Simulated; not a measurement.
# The self-interstitial O_i (6-fold void) in SiO2 (P3_121) at charge −2, part 2 of 2

Aim: the structure, spin and electronic states of O_i (6-fold void) in SiO2 (P3_121) with charge −2. The model is a cell of 72 host atoms with 1 O put in.

Plane-wave PAW DFT, r2SCAN; relaxation and single points of a defect supercell at fixed charge in a uniform background.

So far: The starting structure; Geometry, r2SCAN.

### 2. Geometry, r2SCAN (continued)

Level of this step: plane-wave PAW DFT, r2SCAN; relaxation of all atoms of a defect supercell at fixed charge in a uniform background; PAW set soft_1.

The steps of the relaxation:

```
step  energy less that of the first step (eV)  largest force component (eV/Å)
   1                                   0.0000                          4.7368
   2                                  -2.6261                          3.2051
   3                                  -4.6707                          1.4363
   4                                  -5.2529                          0.3742
   5                                  -5.4423                          0.7120
   6                                  -5.4453                          1.5763
   7                                  -5.5947                          1.3703
   8                                  -5.7123                          0.2670
   9                                  -5.7245                          0.2508
  10                                  -5.7739                          0.3137
  11                                  -5.8592                          0.2313
  12                                  -5.8997                          0.4990
  13                                  -5.9575                          0.3124
  14                                  -5.9958                          0.1308
  15                                  -6.0210                          0.0652
  16                                  -6.0364                          0.0178
  17                                  -6.0364                          0.0178
  18                                  -6.0335                          0.1528
  19                                  -6.0374                          0.0680
  20                                  -6.0380                          0.0195
  21                                  -6.0380                          0.0196
```

Relaxation step 18 was tried and not accepted.

The atoms that moved most (Å, from the sites as typed, ahead of the random displacement, the mean shift of all atoms taken out):

```
atom      dx      dy      dz  length
 O73   1.225  -0.649  -1.033   1.729
 O43   0.401   0.421   0.401   0.707
 O49   0.125   0.561  -0.363   0.680
 O51  -0.238   0.057  -0.155   0.290
 O44   0.146  -0.159   0.181   0.282
 O71  -0.225   0.121  -0.093   0.272
 O23  -0.153  -0.207   0.017   0.258
  O6   0.195  -0.114   0.120   0.256
```

The largest force component ends at 0.0196 eV/Å, within the tolerance of 0.02 eV/Å. The energy fell by 6.04 eV, counted from the randomly displaced start.

Neighbours of O73 at the end:

```
atom  distance (Å)
Si37         1.651
 O43         2.216
 O49         2.234
 O23         2.785
Si39         2.791
 O36         2.795
Si47         2.817
 O41         2.954
 O54         2.967
```

Among the atoms that came to bonding distance: Si37–O73 1.65 Å (from 2.55).

### 3. Levels and charges at this geometry

Defect states can disperse in a cell of this size, so the energy is taken again at a 2×2×2 shifted mesh, on the relaxed structure. This run also reports how far each state near the gap is spread, and the spin density at the nuclei.

The sampling is now a 2×2×2 shifted mesh.

File qm2_M2.point/input.yaml:

```yaml
crystal:
  checkpoint: "../qm2_M2.relax.run"
  host: checkpoint
total_charge: -2
basis:
  ecutwfc: 500
  xc_grid: 2
hamiltonian:
  xc: r2scan
  pseudopotentials: { kind: paw, paw: { folder: soft_1 } }
kpoints:
  mp_grid: { grid: [2, 2, 2], shift: [0.5, 0.5, 0.5] }
magnetization:
  spin_polarized: true
  initial_magnetization: 2
  spin_locking: { lock_magnetization: hard }
scf:
  occupations: { method: fermi_dirac, width: 0.01 }
  max_iter: 60
output:
  forces: true
  eigenvalues: true
  charged_corrections:
    epsilon: [2.49, 2.49, 2.52]
    static_epsilon: [4.64, 4.64, 4.86]
    defect_position: [0.496901, 0.162989, 0.099574]
  eigenstates: { localisation: true }
  populations: true
  efg: {}
  band_densities: [{ bands: [v1, v1] }, { bands: [c1, c1] }]
  write_density: true
  write_potential: true
  volumetric_format: npy
  elf: true
checkpoint:
  read: "../qm2_M2.relax.run"
  write: "../qm2_M2.point.run"
  compress: false
  write_wavefunctions: false
  write_every: 100000
```

Started as:

```sh
$ dft run input.yaml --threads 8 --pin off --max-ram 22609MiB --backend cpu --events-out ev --progress --plain --runs-dir out
```

Numbers of over 12 decimals in the logs are rounded to 6 here.

Output:

```text
[...]
crystal.checkpoint: the structure is that of <dir>, a `relax` run, at its step 21: its result, under r2scan at a charge of -2 e; 73 atoms read, 0 with a starting moment; crystal.structure_sha256 for this input is
[...]
Crystal: 73 atoms, lattice volume = 908.797 Å³
Basis set: ecut = 500 eV, 23025 PW (Γ), exchange–correlation on 144×144×160 points (8 copies of the dense FFT grid, shifted against one another)
Bands: 270, of which v1, the nominal top of the filled ones, is band 196 counted from 1 (195 counted from 0)
Symmetry: 1 space group operations
[...]
k-points: 4 of 8 (time reversal used)
[...]
Stability of the state it starts from, as read at its close in the collinear treatment: not read, because the mixer in use, unlike msr1, does not test its closes by its own steps (another_mixer); its run was given moments
Starting moments: Σ|m| = 2 μB on 73 of 73 sites; this step starts from the density that it was given
[...]
SCF iter   8: F=-43271.982777 eV  HF=-43271.982777 eV  |F-HF|=1.21e-9  |Δ(HF+E_count)|=   5.08e-8  Δρ=1.52e-6 (↑1.39e-6 ↓1.52e-6)  dr2=5.36e-8  dr2_τ=6.97e-10  dr2_m=6.60e-10  M=2.000 μB ∫|m|=2.129 μB  ethr=2.55e-11  ⟨swp⟩=15.4  Hψ=16615  notcnv=0
SCF 1 converged in 8 iterations: F = -43271.982777 eV  dr2 = 5.36e-8
[...]
this state was not tested for a lower state beside it, because the mixer in use, unlike msr1, does not test its closes by its own steps (another_mixer; see scf.mixing.algorithm and scf.lower_state_search)
SCF converged after 8 iterations
Magnetization: 2.0000 μB (197.0000 up, 195.0000 down)
Absolute magnetization: 2.1288 μB (∫|ρ↑−ρ↓|, with the PAW one-centre terms)
[...]
Per-site moments (μB) at R_I (Å): [(0.00146929, 0.665026), (0.00155691, 0.663901), (0.00165649, 0.661809), [... 70 left out ...]
Free energy (F): -43271.982777 eV
[...]
Internal energy: -43271.982777 eV  (E = F + TS)
E sigma→0 (E₀):  -43271.982777 eV
Fermi energy:    7.733642 (↑ 9.749783, ↓ 4.565802) eV
[...]
--- Forces (eV/Å), atoms counted from 1 ---
  atom   1  Si     0.01197586    -0.00485463    -0.00958609
  atom   2  Si    -0.01456735    -0.00661808     0.00309176
  atom   3  Si     0.00228537     0.01531877     0.00075308
  [... 3 atoms left out ...]
  atom   7  O      0.00150073    -0.00093294    -0.00876171
  atom   8  O      0.00255479    -0.02299940    -0.00058436
  [... 9 atoms left out ...]
  atom  18  O     -0.01470904    -0.00020582     0.01271384
  [... 4 atoms left out ...]
  atom  23  O      0.00286841    -0.01370203     0.00084529
  [... 13 atoms left out ...]
  atom  37  Si    -0.02290643    -0.00597145    -0.02218194
  atom  38  Si     0.01464627     0.01321501    -0.00154903
  [... 3 atoms left out ...]
  atom  42  O     -0.01931909     0.00188435     0.00657111
  atom  43  O      0.00056679     0.00303471    -0.00479131
  [... 29 atoms left out ...]
  atom  73  O      0.00022830    -0.00205322    -0.01090420
  max |Σ_I F_I| component: 2.04e-3 eV/Å
--- PAW observables at the nuclei: V_zz in 10²¹ V/m², potentials from the cell's mean, atoms counted from 1 ---
  [... 4 lines on atoms farther from the defect left out ...]
  atom   3  Si V_zz =    +1.203388   η = 0.6375   by run symmetry: allowed
            electrostatic potential = -1354.085804 V   contact ρ = 12845.367122 e/Å³   contact ρ_s (e/Å³): all electrons +0.287491, valence +0.286901
  [... 6 lines on atoms farther from the defect left out ...]
  atom   7  O  V_zz =    +9.204303   η = 0.2158   by run symmetry: allowed
[...]
atom   8  O  V_zz =    +9.371850   η = 0.1644   by run symmetry: allowed
[...]
atom  18  O  V_zz =    +9.426657   η = 0.1523   by run symmetry: allowed
[...]
atom  23  O  V_zz =    +9.739868   η = 0.1498   by run symmetry: allowed
[...]
atom  37  Si V_zz =    -2.726457   η = 0.1218   by run symmetry: allowed
[...]
atom  38  Si V_zz =    +0.759548   η = 0.3684   by run symmetry: allowed
[...]
atom  42  O  V_zz =    +9.126683   η = 0.2636   by run symmetry: allowed
[...]
atom  43  O  V_zz =    +6.538973   η = 0.6298   by run symmetry: allowed
[...]
atom  73  O  V_zz =   +18.818006   η = 0.2571   by run symmetry: allowed
[...]
F Makov-Payne    = n/a  (the rows are of the electrons' constant alone; dft place-levels tells what screens the charge)
[...]
--- Band table (eV; the first three rows and the last of 8) ---
[...]
[... further k-points left out ...]
--- Löwdin populations: 73 sites ---
  site symbol       q [e]    m [muB]
     0     Si      2.2331     0.0232
     1     Si      2.2343     0.0237
     2     Si      2.2296     0.0256
  [... 3 atoms left out ...]
     6      O      6.7999     0.0043
     7      O      6.7958     0.0057
  [... 9 atoms left out ...]
    17      O      6.7959     0.0035
  [... 4 atoms left out ...]
    22      O      6.7898     0.0044
  [... 13 atoms left out ...]
    36     Si      2.2905    -0.0201
    37     Si      2.2338     0.0266
  [... 3 atoms left out ...]
    41      O      6.7993     0.0038
    42      O      6.7699     0.1249
  [... 29 atoms left out ...]
    72      O      6.5332     0.8267
  spilling = 0.013992 (of n_electrons = 392.000000)
--- Band densities, each state counted as filled ---
  window                                       electrons  max residual (eV)  cut levels
  bands: [v1, v1]                    1.000000 + 1.000000             1.4e-4           0
  bands: [c1, c1]                    1.000000 + 1.000000             7.3e-5           0
```

Run time: 2.7 min. Hardware: 8 threads of Arm Neoverse V2, shared host; peak memory 10 GiB.

Under r2SCAN at a 2×2×2 shifted mesh the largest force component on this structure is 0.03 eV/Å.

States next to the filling edge at the first k-point, on the run's own zero (eigenstates.tsv). The participation number counts the atoms that a state is spread over, of 73; bands count from 0.

```
spin  band  energy (eV)  occupation  participation  largest share on  share
down   189        2.010        1.00           32.5                O4   0.06
down   190        2.035        1.00           31.8               O54   0.08
down   191        2.395        1.00            8.3               O41   0.21
down   192        2.463        1.00            7.5               O43   0.20
down   193        3.050        1.00            4.5               O73   0.31
down   194        3.109        1.00            1.9               O73   0.71
down   195        6.021        0.00            1.9               O73   0.71
down   196        9.518        0.00           63.6               O34   0.03
down   197       10.220        0.00           54.9                O7   0.03
down   198       10.283        0.00           50.5               O45   0.04
down   199       10.440        0.00           58.9               O22   0.03
  up   191        2.287        1.00            9.7               O54   0.21
  up   192        2.404        1.00            8.0               O49   0.18
  up   193        2.591        1.00            5.1               O73   0.27
  up   194        2.658        1.00            2.3               O73   0.64
  up   195        3.140        1.00            3.7               O73   0.37
  up   196        9.446        1.00           63.2               O34   0.03
  up   197       10.155        0.00           55.1                O9   0.03
  up   198       10.212        0.00           50.5               O45   0.04
  up   199       10.370        0.00           58.9               O22   0.03
  up   200       10.878        0.00           60.7               O61   0.03
  up   201       11.021        0.00           62.6               O25   0.03
```

Under r2SCAN at the first k-point of a 2×2×2 shifted mesh, the highest filled state is spin up, spread over 63 of 73 atoms, and the lowest empty one, 3.43 eV below it, is spin down, spread over 2 of 73 atoms.

Löwdin populations of the atoms near the centre, and their excess over far atoms of the same element, which can also hold differences between inequivalent host sites (the log counts sites from 0):

```
atom  distance from the centre (Å)  electrons  excess
 O73                          1.73      6.533  -0.265
  O8                          2.16      6.796  -0.002
 O42                          2.28      6.799   0.001
 Si3                          2.41      2.230  -0.006
Si37                          2.44      2.290   0.055
 O23                          2.46      6.790  -0.008
 O18                          2.46      6.796  -0.002
Si38                          2.61      2.234  -0.001
```

The largest moments in the atoms' spheres: O73 0.62, O43 0.11, O49 0.10, O34 0.01, O22 0.01, O27 0.01 μB.

Isotropic hyperfine couplings from the contact spin densities (Fermi contact term with core polarisation, no dipolar part), the largest:

```
atom  isotope  distance from the centre (Å)  contact spin density (e/Å³)  A (MHz)
 O73      17O                          1.73                        0.824    -37.0
 O34      17O                          6.97                        0.741    -33.3
 O22      17O                          5.19                        0.737    -33.1
 O27      17O                          4.97                        0.705    -31.6
 O32      17O                          5.45                        0.701    -31.5
Si28     29Si                          5.52                        0.454    -29.9
 O14      17O                          6.39                        0.582    -26.1
 O63      17O                          6.20                        0.578    -26.0
 O33      17O                          5.35                        0.571    -25.7
 O26      17O                          5.21                        0.568    -25.5
```

Spin density in the ac plane at fractional y = 0.163, through the centre, with atoms of O within 0.45 Å of it.

Values in units of 1e-2 e/Å³, 13 rows by 16 columns, each cell a mean:
```
 0.1  0.0  0.0  0.2  0.2  0.1  0.0  0.1  0.8  6.1  3.3 -0.9 -0.2  0.0  0.0  0.1
 0.0  0.1  0.1  0.0  0.1  0.1  0.1  0.0 -0.4 -0.4 -0.2 -0.2  0.0  0.1  0.1  0.1
 0.1  0.1  0.0  0.1  0.1  0.1  0.0  0.0  0.0  0.0  0.0  0.0  0.1  0.0  0.0  0.0
 0.1  0.1  0.1  0.0  0.1  0.1  0.0  0.0  0.1  0.1  0.0  0.0  0.1  0.1  0.0  0.0
 0.1  0.1  0.0  0.4  0.4  0.0  0.1  0.1  0.1  0.1  0.0  0.3  0.1  0.1  0.1  0.1
 0.2  0.1  0.1  0.2  0.2  0.1  0.2  0.2  0.2  0.1  0.0  0.4  0.1  0.1  0.1  0.2
 0.1  0.0  0.0  0.1  0.2  0.1  0.1  0.1  0.1  0.1  0.1  0.1  0.2  0.1  0.1  0.1
 0.0  0.2  0.2  0.1  0.1  0.1  0.1  0.2  0.1  0.2  0.1  0.1  0.2  0.1  0.1  0.2
 0.1  0.0  0.0  0.1  0.2  0.1  0.1  0.1  0.1  0.0  0.0  0.0  0.1  0.1  0.1  0.0
 0.1  0.1  0.1  0.2  0.2  0.1  0.0  0.0  0.1  0.1  0.0  0.0  0.1  0.2  0.0  0.0
 0.1  0.1  0.1  0.0  0.1  0.1  0.1  0.1  0.1  0.0  0.0  3.7  5.1  2.0  0.3  0.1
 0.1  0.1  0.0  0.5  0.3  0.1  0.1  0.1  0.0  0.4  0.2  7.1  9.2  0.3  0.1  0.1
 0.1  0.1  0.1  0.1  0.1  0.1  0.1  0.0 -0.1  0.6  0.9 -1.0 -0.2  0.0  0.0  0.1
```
Columns run along a (9.8 Å), rows up along c (10.8 Å). Atoms in or near the plane, at fractional coordinates: O at (0.13, 0.41), O at (0.21, 0.10), O at (0.14, 0.89), O at (0.22, 0.62), O at (0.63, 0.39), O at (0.77, 0.14), O at (0.70, 0.61).

Valence density in the ac plane at fractional y = 0.163, through the centre, with atoms of O within 0.45 Å of it. It is the smooth field of the valence electrons, not physical close to the nuclei.

Ten steps, logarithmic in the rise over the least value, from '0' (0.0 e/Å³) to '9' (6.2 e/Å³), each cell a mean:
```
1244433222221113566533233221
3577753222222112344322233322
4689853112233222333211123333
3567642011344433343210123443
3333310012456543222110134665
3111100112456532111100134664
1000123322344321001122223443
0001367653222110013555322211
0002589964210000136897521000
0002589863100000136998521000
0012356642100000125676421000
0123334332110001123444321100
2456643222221113454332222211
4689863222332235787532223322
4689853112333346898521123333
3456531012344345676310123444
3322210012455433333110123554
3110000013456532111112223444
1100011112344321001345532222
0001245432222100002579863211
0002578753100000013689963100
0012589863100001223467752100
0002477752100012455444421000
0012345432110013577543222110
```
Columns run along a (9.8 Å), rows up along c (10.8 Å). Atoms in or near the plane, at fractional coordinates: O at (0.13, 0.41), O at (0.21, 0.10), O at (0.14, 0.89), O at (0.22, 0.62), O at (0.63, 0.39), O at (0.77, 0.14), O at (0.70, 0.61).

ELF of down spins in the ac plane at fractional y = 0.163, through the centre, with atoms of O within 0.45 Å of it. It is the smooth field of the valence electrons, not physical close to the nuclei.

Ten even steps from '0' (0.00) to '9' (0.89), each cell a mean:
```
1466531113331013567742245530
4799873123432001122211245531
5898984001111113554310122211
2689973000245423677510013442
2246630002689841355300147886
3000000002688851011000147887
1000245421356530001232025664
0003799872112100037887411221
0015886786100000169888730000
0004887885100000269868840000
0001478862000000036898510000
0243323321110001112454211100
3788852124542015775311244420
5887884124542148988731244421
4887984001221168889830012211
1588872001243237899720002453
2134420013688622565200015786
2100000014788731000012113565
0000123202466420001578631121
0002688741122100005898873100
0015898884100000004875796200
0015886885100002322578874100
0002689872000037886345420000
0011246631000037999842111110
```
Columns run along a (9.8 Å), rows up along c (10.8 Å). Atoms in or near the plane, at fractional coordinates: O at (0.13, 0.41), O at (0.21, 0.10), O at (0.14, 0.89), O at (0.22, 0.62), O at (0.63, 0.39), O at (0.77, 0.14), O at (0.70, 0.61).

### 4. What came out

| Property | Result |
| --- | --- |
| charge | −2 |
| total moment | 2.00 μB, locked in the input |
| energy over the lowest state of this charge, uncorrected | 4.11 eV |
| energy gained in the first finished relaxation of this state as set up | 6.04 eV, from the start as set up |
| largest displacement from the places given at the start | 1.73 Å |
| neighbours of O73 | Si 1.65, O 2.22, O 2.23, O 2.78, Si 2.79, O 2.80, Si 2.82 Å |
| highest filled state at the first k-point | spin up, spread over 63 of 73 atoms |
| lowest empty state at the first k-point | 3.43 eV below it, spin down, spread over 2 of 73 atoms |
| largest contact hyperfine coupling | -37 MHz (17O, O73) |

At charge −2 the cell relaxes by 6.04 eV from its start (a figure that depends in part on that start) in its first finished relaxation; after the last one (r2SCAN) atoms stand up to 1.73 Å from the places given at the start; at the first k-point the highest filled state is spread over 63 of 73 atoms and the lowest empty one lies 3.43 eV below it. Another run of this charge, with another spin or start, lies 4.11 eV lower under r2SCAN at a 2×2×2 shifted mesh, so this is not the ground state. The energy fell by 6.038 eV from the randomly displaced start; against the sites as typed, O73 ends farthest off, by 1.73 Å, once the mean shift is taken out. O73 ends 1.73 Å from where it was put, so the defect's name tells the start alone. Keep in mind: r2SCAN makes the gap too small and tends to spread out bound carriers.

[Logs are printed without paths, hosts, clocks, repeated set-up lines and the standing remarks that a program may print on its own settings, such as how far it seeks lower states.]

[Hosts, paths, dates, database ids (printed as entryN), source tags and the programs' standing remarks are cut or masked in the printed files.]

[A defect's name tells the site on which it was built; relaxed atoms can leave that site.]

[For some hosts the program warned that the k-mesh of the response run may be too coarse for force constants and the static dielectric constant; such warnings are not shown here.]
